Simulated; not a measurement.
# TaC (Fm-3m) under uniaxial strain along [110], part 2 of 2

Wanted: the shifts of the zone-centre modes of TaC (Fm-3m) with strain.

DFT LDA, scalar-relativistic, plane waves, PAW; PAW set soft_1.

So far. Step 3 (Tight relaxation): The forces vanish by symmetry and the pressure is 0.000 GPa, within the tolerances set. The cell now holds 10.75 Å³/atom.

The database entry behind the starting cell differs from later determinations by our own check (0.1 to 0.3 % short, probably kX units), so it need not match the best structure at ambient conditions.

### 4. Modes at rest

Phonons follow from the second derivative of the energy, found here by linear response.

The modes at rest are the reference of the series.

Contents of input.yaml:

```yaml
crystal:
  lattice:
    - [0.0, 2.2068843815, 2.2068843815]
    - [2.2068843815, 0.0, 2.2068843815]
    - [2.2068843815, 2.2068843815, 0.0]
  atoms:
    - { symbol: C, position: [0.5, 0.5, 0.5] }
    - { symbol: Ta, position: [0.0, 0.0, 0.0] }
kpoints:
  mp_grid: { grid: [16, 16, 16] }
hamiltonian:
  xc: lda
  pseudopotentials: { kind: paw, paw: { folder: soft_1 }, xc_functional: pbe }
scf:
  occupations: { method: methfessel_paxton, width: 0.2 }
output:
  eigenvalues: true
phonons:
  method: dfpt
```

Command:

```sh
dft run input.yaml --threads 4 --pin off --max-ram 10240MiB --backend cpu --events-out ev --progress --plain --runs-dir out
```

Numbers of over 12 decimals in the logs are rounded to 6 here.

What it wrote:

```text
[...]
Crystal: 2 atoms, lattice volume = 21.497 Å³
Basis set: ecut = 420 eV, 411 PW (Γ), exchange–correlation on 48×48×48 points (8 copies of the dense FFT grid, shifted against one another)
Bands: 13, of which v1, the nominal top of the filled ones, is band 9 counted from 1 (8 counted from 0)
Symmetry: 48 space group operations
k-points: 349 of 4096 (irreducible under 8 space group operations, time reversal used)
[...]
SCF iter   1: F=—  HF=-9928.647240 eV  |F-HF|=—  |Δ(HF+E_count)|=         —  Δρ=1.09e-1  dr2=3.53e0  ethr=3.10e-3  ⟨swp⟩=5.0  Hψ=49107  notcnv=0
automatic band count: the SCF goes on with 17 bands, as 13 were too few: they end inside the smearing window of the response
[...]
SCF iter   2: F=—  HF=-9928.248220 eV  |F-HF|=—  |Δ(HF+E_count)|=   3.99e-1  S|Δr|=    0.00e0  Δρ=8.08e-2  dr2=1.96e0  ethr=3.10e-3  ⟨swp⟩=1.7  Hψ=9129  notcnv=0  defer=309
[...]
SCF iter   8: F=-9927.733796 eV  HF=-9927.733796 eV  |F-HF|=1.82e-12  |Δ(HF+E_count)|=  4.37e-11  S|Δr|=    0.00e0  Δρ=1.85e-7  dr2=4.72e-12  ethr=1.00e-12  ⟨swp⟩=9.3  Hψ=31698  notcnv=0
SCF 1 converged in 8 iterations: F = -9927.733796 eV  dr2 = 4.72e-12
[...]
DFPT response loops at Γ: preconditioner auto → Kerker (q_TF=auto, 2.624 Å⁻¹) (partly filled bands, converged f_vac=0.000); β = 1.00, the filter's whole step (`scf.mixing.beta` (0.50) is not read by the response loops under this deck's `scf.mixing.preconditioner`; to damp them name `kerker` or `kerker_dos`, under which they read `scf.mixing.beta`, and type it under 1.00, their step now; both keys bind the ground state too); Broyden in place of MSR1
SCF converged after 8 iterations
[...]
Free energy (F): -9927.733796 eV
[...]
Internal energy: -9927.736556 eV  (E = F + TS)
E sigma→0 (E₀):  -9927.734486 eV
Entropy (-TS):   0.002760 eV (1.380 meV/atom)
Fermi energy:    20.123755 eV
[...]
--- Band table (eV; the first three rows and the last of 349) ---
  k-point 0: bands = [... 5 lower, 18.7531, 18.7531, 18.7531, 19.6849, 19.6849, 19.6849, 20.8355, 20.8355, ... 4 higher]
  k-point 1: bands = [... 5 lower, 18.1634, 18.5144, 18.5144, 19.2853, 19.2853, 20.0473, 21.6999, 21.6999, ... 4 higher]
  k-point 2: bands = [... 5 lower, 17.1363, 17.6392, 17.6392, 19.4451, 19.4451, 20.4795, 23.0826, 23.0826, ... 4 higher]
  k-point 348: bands = [... 5 lower, 14.7728, 15.1528, 15.1528, 21.8173, 21.8173, 24.4136, 25.3304, 26.9110, ... 4 higher]
--- Phonons (Γ-DFPT): 2 representative perturbations + reference, on 349 of 4096 k-points (Σ response iterations 6) ---
  k mesh reduced under 8 symmetry operations, with k and −k counted as one. Each operation leaves every solved perturbation unchanged. A smaller set is not used because it would not reduce the number of displacements times k-points to solve
  ASR residual: 1.342e-4 → 0.000e0 eV/Å²; symmetrization residual: 7.181e-7 eV/Å²
  ASR residual per site (eV/Å²): 1.34e-4 6.21e-5
  Γ frequencies (cm⁻¹): 0.00 0.00 0.00 574.30 574.30 574.30
  non-analytic LO–TO correction: not included (Born effective charges unavailable; polar crystals: no LO–TO splitting at Γ)
```

Run time: 8.4 s. Hardware: 4 threads of Arm Neoverse V1, shared host; peak memory 0.62 GiB.

This step gave:

| Quantity | Value |
| --- | --- |
| sum-rule residual before enforcement | 1.34e-4 eV/Å² |
| point group | m-3m |
| highest optical mode at the zone centre (no LO-TO term) | 574.3 cm⁻¹ |
| lowest optical zone-centre mode | 574.3 cm⁻¹ |

Patterns of degenerate modes are one choice out of their space. Modes at Γ, with each element's share of the kinetic energy:

```tsv
mode	frequency (cm⁻¹)	symmetry	C %	Ta %
1	0.0	acoustic	6	94
2	0.0	acoustic	6	94
3	0.0	acoustic	6	94
4	574.3	T1u	94	6
5	574.3	T1u	94	6
6	574.3	T1u	94	6
```

Displacements in mode 5 (574.3 cm⁻¹), the largest set to 1:
```
C1   0.00  1.00 -0.01
Ta2  0.00 -0.07  0.00
```

Before it was imposed, the acoustic sum rule was missed by 1.3e-4 eV/Å². Small misses are needed for a sound result but don't prove that mesh and cutoff are converged. The lowest optical mode is real, 574 cm⁻¹.

### 5. A member of the series: uniaxial strain of +4 % along [110]

The cell takes a uniaxial strain of +4 % along [110]. The strained length and the angles are held, while the rest of the cell and the atoms relax.

input.yaml, the sections that differ from step 4:

```yaml
crystal:
  lattice:
    - [0.0568049815, 2.2383547752, 2.2012990297]
    - [2.2383547752, 0.0568049815, 2.2012990297]
    - [2.2951597567, 2.2951597567, 0.0]
  atoms:
    - { symbol: C, position: [0.5, 0.5, 0.5] }
    - { symbol: Ta, position: [0.0, 0.0, 0.0] }
  conventional_axes: [[0, 0, 1], [1, -1, 0], [1, 1, -1]]
output:
  forces: true
  stress: true
  eigenvalues: true
relax:
  adjacent_minimum: "off"
  f_tol: 0.001
  max_steps: 60
  cell: { stress_tol: 0.01, fix: [a, angles] }
# kpoints, hamiltonian, scf: as in step 4
# phonons: removed
```

What it wrote:

```text
[...]
Crystal: 2 atoms, lattice volume = 22.044 Å³
Basis set: ecut = 420 eV, 427 PW (Γ)
Bands: 13, of which v1, the nominal top of the filled ones, is band 9 counted from 1 (8 counted from 0)
Symmetry: 8 space group operations
[...]
k-points: 621 of 4096
[...]
k-point 620: bands = [... 5 lower, 15.1004, 15.3278, 17.6385, 18.2662, 22.3911, 23.8180, 23.8548, 26.7602]
--- Relaxed structure (6 steps of the walk, 6 accepted, 2 SCFs on fresh bases) ---
[...]
cell:  # Å, volume = 21.9356 Å³
    - [0.060887, 2.234273, 2.198716]
    - [2.234273, 0.060887, 2.198716]
    - [2.2951597567, 2.2951597567, 0.0]
  atoms:
    - { symbol: C, position: [0.5, 0.5, 0.5] }
    - { symbol: Ta, position: [0, 0, 0] }
[key lines of the parts left out:]
SCF converged after 3 iterations
Free energy (F): -9927.677994 eV
Fermi energy:    19.690621 eV
P = ⅓ Tr σ = -6.6369 GPa (-66.369 kbar)
```

It took 20 s on 4 threads; peak memory 0.53 GiB.

Relaxation path:

```tsv
step	energy less that of the first step (eV)	largest force component (eV/Å)	pressure (GPa)	volume (Å³)
1	0.0000	0.0000	-8.25	22.04
2	-0.0005	0.0000	-5.28	21.85
3	-0.0009	0.0000	-6.66	21.94
4	-0.0009	0.0000	-6.64	21.94
5	-0.0009	0.0000	-6.64	21.94
6*	-0.0007	0.0000	-6.64	21.94
7	-0.0007	0.0000	-6.64	21.94
8*	-0.0007	0.0000	-6.64	21.94
```

Relaxation steps marked * repeat the geometry before them on a plane-wave basis chosen anew for their cell, so energy and pressure can jump there.

Forces are held to the 8 operations that the run works with; a distortion that breaks them can't arise in this run.

```tsv
conventional cell, symmetrised	before	after	change
a (Å)	3.085	3.074	-0.4 %
b (Å)	3.246	3.246	-0.0 %
c (Å)	4.403	4.397	-0.1 %
volume (Å³/atom)	11.02	10.97	-0.5 %
```

The relaxed structure:

```
C Ta
1.0
     0.06089    2.23427    2.19872
     2.23427    0.06089    2.19872
     2.29516    2.29516    0.00000
C Ta
1 1
Direct
  0.50000 0.50000 0.50000
  0.00000 0.00000 0.00000
```

Numbers from this step:

* pressure: -6.637 GPa
* volume per atom: 10.97 Å³

The forces vanish by symmetry.

### 6. Modes of this member: uniaxial strain of +4 % along [110]

The zone-centre modes follow for uniaxial strain of +4 % along [110].

input.yaml, the sections that differ from step 5:

```yaml
crystal:
  lattice:
    - [0.0608870132, 2.2342727435, 2.1987160572]
    - [2.2342727435, 0.0608870132, 2.1987160572]
    - [2.2951597567, 2.2951597567, 0.0]
  atoms:
    - { symbol: C, position: [0.5, 0.5, 0.5] }
    - { symbol: Ta, position: [0.0, 0.0, 0.0] }
output:
  eigenvalues: true
phonons:
  method: dfpt
# kpoints, hamiltonian, scf: as in step 5
# relax: removed
```

What it wrote:

```text
zone centre: on kpoints.mp_grid the ground state, and the responses unless they are solved on pairs of k-points, stand on 1098 of the mesh's 4096 k-points, reduced under 4 symmetry operations, with k and −k counted as one. Each operation leaves every solved displacement unchanged or reverses it
[...]
Crystal: 2 atoms, lattice volume = 21.936 Å³
Basis set: ecut = 420 eV, 427 PW (Γ), exchange–correlation on 48×48×48 points (8 copies of the dense FFT grid, shifted against one another)
Bands: 13, of which v1, the nominal top of the filled ones, is band 9 counted from 1 (8 counted from 0)
Symmetry: 8 space group operations
k-points: 1098 of 4096 (irreducible under 4 space group operations)
[...]
SCF iter   1: F=—  HF=-9928.570607 eV  |F-HF|=—  |Δ(HF+E_count)|=         —  Δρ=1.06e-1  dr2=3.48e0  ethr=3.10e-3  ⟨swp⟩=5.0  Hψ=155019  notcnv=0  defer=1
[...]
SCF iter   8: F=-9927.677994 eV  HF=-9927.677994 eV  |F-HF|=1.82e-12  |Δ(HF+E_count)|=  2.73e-11  S|Δr|=    0.00e0  Δρ=2.72e-7  dr2=8.72e-12  ethr=1.00e-12  ⟨swp⟩=9.5  Hψ=99714  notcnv=0
SCF 1 converged in 8 iterations: F = -9927.677994 eV  dr2 = 8.72e-12
[...]
SCF converged after 8 iterations
[...]
Free energy (F): -9927.677994 eV
[...]
Internal energy: -9927.678811 eV  (E = F + TS)
E sigma→0 (E₀):  -9927.678199 eV
Entropy (-TS):   0.000817 eV (0.409 meV/atom)
Fermi energy:    19.690621 eV
[...]
--- Band table (eV; the first three rows and the last of 1098) ---
  k-point 0: bands = [... 5 lower, 17.8984, 18.3912, 18.7068, 19.0411, 19.3079, 19.4552, 20.3018, 20.5038, ... 4 higher]
  k-point 1: bands = [... 5 lower, 17.4707, 17.9757, 18.3807, 18.9251, 19.1343, 19.5064, 21.1627, 21.2815, ... 4 higher]
  k-point 2: bands = [... 5 lower, 16.5170, 17.1660, 17.5004, 18.9954, 19.3463, 19.9878, 22.4621, 22.5994, ... 4 higher]
  k-point 1097: bands = [... 5 lower, 15.1004, 15.3278, 17.6385, 18.2662, 22.3911, 23.8180, 23.8548, 26.7602, ... 4 higher]
[...]
ASR residual: 1.102e-4 → 0.000e0 eV/Å²; symmetrization residual: 1.024e-6 eV/Å²
  ASR residual per site (eV/Å²): 5.84e-5 1.10e-4
  Γ frequencies (cm⁻¹): 0.00 0.00 0.00 519.27 537.37 589.29
[...]
```

It took 36 s on 4 threads; peak memory 1.2 GiB; 2.2 min of CPU time.

This step gave:

```yaml
sum_rule_residual_before_enforcement: 1.10e-4 eV/Å²
point_group: mmm
highest_optical_mode_at_the_zone_centre_no_lo_to_term: 589.3 cm⁻¹
lowest_optical_zone_centre_mode: 519.3 cm⁻¹
```

Patterns of degenerate modes are one choice out of their space. The modes at Γ (shares of kinetic energy by element, %):

```tsv
mode	frequency (cm⁻¹)	symmetry	C %	Ta %
1	0.0	acoustic	6	94
2	0.0	acoustic	6	94
3	0.0	acoustic	6	94
4	519.3	B2u	94	6
5	537.4	B3u	94	6
6	589.3	B1u	94	6
```

Displacements in mode 4 (519.3 cm⁻¹), the largest set to 1:
```
C1   1.00  1.00  0.00
Ta2 -0.07 -0.07  0.00
```

Displacements in mode 6 (589.3 cm⁻¹), the largest set to 1:
```
C1   0.00  0.00  1.00
Ta2  0.00  0.00 -0.07
```

The lowest optical mode is real, 519 cm⁻¹, and the highest lies at 589.3 cm⁻¹.

Between step 4 and this run (strain 4 %) the value for the highest optical mode at the zone centre (no LO-TO term) moves from 574 cm⁻¹ to 589 cm⁻¹ (+3 %).

### 7. Relaxation of a member: uniaxial strain of -4 % along [110]

The cell takes a uniaxial strain of -4 % along [110]. The strained length and the angles are held, while the rest of the cell and the atoms relax.

input.yaml, the sections that differ from step 6:

```yaml
crystal:
  lattice:
    - [-0.0584336964, 2.1770427027, 2.2117730037]
    - [2.1770427027, -0.0584336964, 2.2117730037]
    - [2.1186090063, 2.1186090063, 0.0]
  atoms:
    - { symbol: C, position: [0.5, 0.5, 0.5] }
    - { symbol: Ta, position: [0.0, 0.0, 0.0] }
  conventional_axes: [[0, 0, 1], [1, -1, 0], [1, 1, -1]]
output:
  forces: true
  stress: true
  eigenvalues: true
relax:
  adjacent_minimum: "off"
  f_tol: 0.001
  max_steps: 60
  cell: { stress_tol: 0.01, fix: [a, angles] }
# kpoints, hamiltonian, scf: as in step 6
# phonons: removed
```

What it wrote:

```text
[...]
Crystal: 2 atoms, lattice volume = 20.950 Å³
Basis set: ecut = 420 eV, 403 PW (Γ)
Bands: 13, of which v1, the nominal top of the filled ones, is band 9 counted from 1 (8 counted from 0)
Symmetry: 8 space group operations
[...]
k-points: 621 of 4096
[...]
k-point 620: bands = [... 5 lower, 15.7799, 15.9590, 18.6435, 19.3203, 23.4408, 24.9866, 24.9881, 27.8817]
--- Relaxed structure (5 steps of the walk, 5 accepted, 2 SCFs on fresh bases) ---
[...]
cell:  # Å, volume = 21.0658 Å³
    - [-0.063819, 2.182428, 2.213293]
    - [2.182428, -0.063819, 2.213293]
    - [2.1186090063, 2.1186090063, 1.4614920354601199e-19]
  atoms:
    - { symbol: C, position: [0.5, 0.5, 0.5] }
    - { symbol: Ta, position: [0, 0, 0] }
[key lines of the parts left out:]
SCF converged after 3 iterations
Free energy (F): -9927.669926 eV
Fermi energy:    20.601694 eV
P = ⅓ Tr σ = 7.9012 GPa (79.012 kbar)
```

Wall time 18 s (4 threads); peak memory 0.53 GiB; 69 s of CPU time.

Step by step:

```tsv
step	energy less that of the first step (eV)	largest force component (eV/Å)	pressure (GPa)	volume (Å³)
1	0.0000	0.0000	10.09	20.95
2	-0.0006	0.0000	6.70	21.13
3	-0.0010	0.0000	7.87	21.07
4	-0.0010	0.0000	7.90	21.07
5*	-0.0012	0.0000	7.91	21.07
6	-0.0012	0.0000	7.90	21.07
7*	-0.0012	0.0000	7.90	21.07
```

Relaxation steps marked * repeat the geometry before them on a plane-wave basis chosen anew for their cell, so energy and pressure can jump there.

The run keeps the 8 symmetry operations that it works with, so distortions that break them were not tested.

```tsv
conventional cell, symmetrised	before	after	change
a (Å)	2.996	2.996	+0.0 %
b (Å)	3.161	3.177	+0.5 %
c (Å)	4.424	4.427	+0.1 %
volume (Å³/atom)	10.48	10.53	+0.6 %
```

The relaxed structure:

```xyz
2
Lattice="-0.0638 2.1824 2.2133 2.1824 -0.0638 2.2133 2.1186 2.1186 0.0000" Properties=species:S:1:pos:R:3 pbc="T T T"
C     2.1186    2.1186    2.2133
Ta    0.0000    0.0000    0.0000
```

This step gave:

- pressure: 7.901 GPa
- volume per atom: 10.53 Å³

The forces vanish by symmetry.

The cell grew by 0.6 % in volume.

### 8. Zone-centre modes of the member: uniaxial strain of -4 % along [110]

The zone-centre modes follow for uniaxial strain of -4 % along [110].

input.yaml, the sections that differ from step 7:

```yaml
crystal:
  lattice:
    - [-0.0638187938, 2.1824278001, 2.213292804]
    - [2.1824278001, -0.0638187938, 2.213292804]
    - [2.1186090063, 2.1186090063, 0.0]
  atoms:
    - { symbol: C, position: [0.5, 0.5, 0.5] }
    - { symbol: Ta, position: [0.0, 0.0, 0.0] }
output:
  eigenvalues: true
phonons:
  method: dfpt
# kpoints, hamiltonian, scf: as in step 7
# relax: removed
```

What it wrote:

```text
[...]
Crystal: 2 atoms, lattice volume = 21.066 Å³
Basis set: ecut = 420 eV, 403 PW (Γ), exchange–correlation on 48×48×48 points (8 copies of the dense FFT grid, shifted against one another)
Bands: 13, of which v1, the nominal top of the filled ones, is band 9 counted from 1 (8 counted from 0)
Symmetry: 8 space group operations
k-points: 1098 of 4096 (irreducible under 4 space group operations)
[...]
k-point 2: bands = [... 5 lower, 17.7796, 17.7986, 18.1191, 19.5322, 19.8426, 21.0105, 23.5841, 23.7796, ... 4 higher]
  k-point 1097: bands = [... 5 lower, 15.7799, 15.9590, 18.6435, 19.3203, 23.4408, 24.9866, 24.9881, 27.8817, ... 4 higher]
[...]
ASR residual: 4.596e-5 → 0.000e0 eV/Å²; symmetrization residual: 1.315e-6 eV/Å²
  ASR residual per site (eV/Å²): 3.50e-5 4.60e-5
  Γ frequencies (cm⁻¹): 0.00 0.00 0.00 556.72 606.96 615.05
[...]
[key lines of the parts left out:]
SCF converged after 8 iterations
Free energy (F): -9927.669926 eV
Fermi energy:    20.601695 eV
```

Run time: 35 s. Hardware: 4 threads; peak memory 1.2 GiB.

This step gave:

```yaml
sum_rule_residual_before_enforcement: 4.60e-5 eV/Å²
highest_optical_mode_at_the_zone_centre_no_lo_to_term: 615.0 cm⁻¹
lowest_optical_zone_centre_mode: 556.7 cm⁻¹
```

Patterns of degenerate modes are one choice out of their space. Modes at Γ, with each element's share of the kinetic energy:

```tsv
mode	frequency (cm⁻¹)	symmetry	C %	Ta %
1	0.0	acoustic	6	94
2	0.0	acoustic	6	94
3	0.0	acoustic	6	94
4	556.7	B1u	94	6
5	607.0	B2u	94	6
6	615.0	B3u	94	6
```

The lowest optical mode is real, 557 cm⁻¹, and the highest lies at 615.0 cm⁻¹.

Between step 4 and this run (strain -4 %) the value for the highest optical mode at the zone centre (no LO-TO term) moves from 574 cm⁻¹ to 615 cm⁻¹ (+7 %).

### 9. All members side by side

The members are set side by side, also those not shown above.

Stress is positive in compression; energies are extrapolated to zero smearing, and E0 is that at rest; the edges not held and the atoms are relaxed in each cell; all runs use 16×16×16 k points and Methfessel-Paxton smearing of 0.2 eV. State of the crystal along the series:

```tsv
strain (%)	stress along the axis (GPa)	free strain along [-110] (%)	free strain along [001] (%)	E - E0 (meV/atom)
-4	23.7	1.784	0.2904	32.08
-3	17.66	1.296	0.2215	17.91
-2	11.7	0.8353	0.1494	7.884
-1	5.785	0.4057	0.07538	1.951
0	1.17e-4	0	0	0
1	-5.58	-0.3896	-0.07621	1.883
2	-10.83	-0.7706	-0.1574	7.413
3	-15.61	-1.148	-0.2531	16.29
4	-19.91	-1.518	-0.3701	28.14
```

Optical modes are counted from below at rest and tracked from member to member by their patterns, and modes that stay within 0.3 cm⁻¹ of each other stand once; labels, where given, are those at rest; the edges not held and the atoms are relaxed in each cell; all runs use 16×16×16 k points and Methfessel-Paxton smearing of 0.2 eV. Optical modes along the series:

```tsv
strain (%)	optical mode 1 T1u, moving along [110] (cm⁻¹)	optical mode 2 T1u, moving along [-110] (cm⁻¹)	optical mode 3 T1u, moving along [001] (cm⁻¹)
-4	615	607	556.7
-3	606.9	599	561.2
-2	597.1	591.2	565.7
-1	586.3	583	570.1
0	574.3	574.3	574.3
1	561	565.2	578.2
2	547	556	582
3	532.9	546.8	585.7
4	519.3	537.4	589.3
```

Value and slope at zero strain of a cubic (a lower polynomial where under five rows exist) through the rows within 2 % of rest. Slopes at rest:

```tsv
mode	frequency (cm⁻¹)	shift per percent of strain (cm⁻¹)	shift per GPa of compressive stress (cm⁻¹)
optical mode 1 T1u, moving along [110]	574.2	-12.64	2.22
optical mode 2 T1u, moving along [-110]	574.3	-8.93	1.57
optical mode 3 T1u, moving along [001]	574.3	4.05	-0.71
```

### 10. What came out

```yaml
members: 9
highest_optical_mode_at_the_zone_centre_no_lo_to_term_at_rest: 574.3 cm⁻¹
young_s_modulus_along_110: 570 GPa
optical_mode_1_t1u_moving_along_110_shift_per_percent: -12.64 cm⁻¹
optical_mode_2_t1u_moving_along_minus_110_shift_per_percent: -8.93 cm⁻¹
optical_mode_3_t1u_moving_along_001_shift_per_percent: 4.05 cm⁻¹
```

**Reading.** The stress changes by 5.70 GPa for each percent, a Young’s modulus of 570 GPa along [110]. For each percent the free edges respond with -0.40 % along [-110] and -0.08 % along [001]. The strain lowers the symmetry: the level at 574.3 cm⁻¹ splits, into 615.0, 607.0 and 556.7 cm⁻¹ at -4 %. The fastest shift in the table of slopes is -12.6 cm⁻¹ for each percent (optical mode 1 T1u, moving along [110]), or 2.2 cm⁻¹ for each GPa of compressive stress. For small strain, the measured shift of a line that Raman or infrared light can see, divided by its slope, estimates the stress, if the state of stress is of this kind. These are harmonic frequencies at zero temperature: anharmonic shifts, linewidths and thermal expansion are left out. Spin-orbit coupling is left out, which can matter for the heavy elements here. With no gap, or one that is small against the smearing, the frequencies hang on the k mesh and the smearing, most of all near Kohn anomalies. The runs are without spin polarisation, although the cell has an odd electron count. The PAW files were made for PBE; the program adapts parts of them to the functional of the run, but their partial waves stay those of PBE, an approximation that was not tested in this session. Only the zone centre was solved, so an instability at another wavevector cannot show here.

[Logs are printed without paths, hosts, clocks, repeated set-up lines and the standing remarks that a program may print on its own settings, such as how far it seeks lower states.]

[Hosts, paths, dates, database ids (printed as entryN), source tags and the programs' standing remarks are cut or masked in the printed files.]
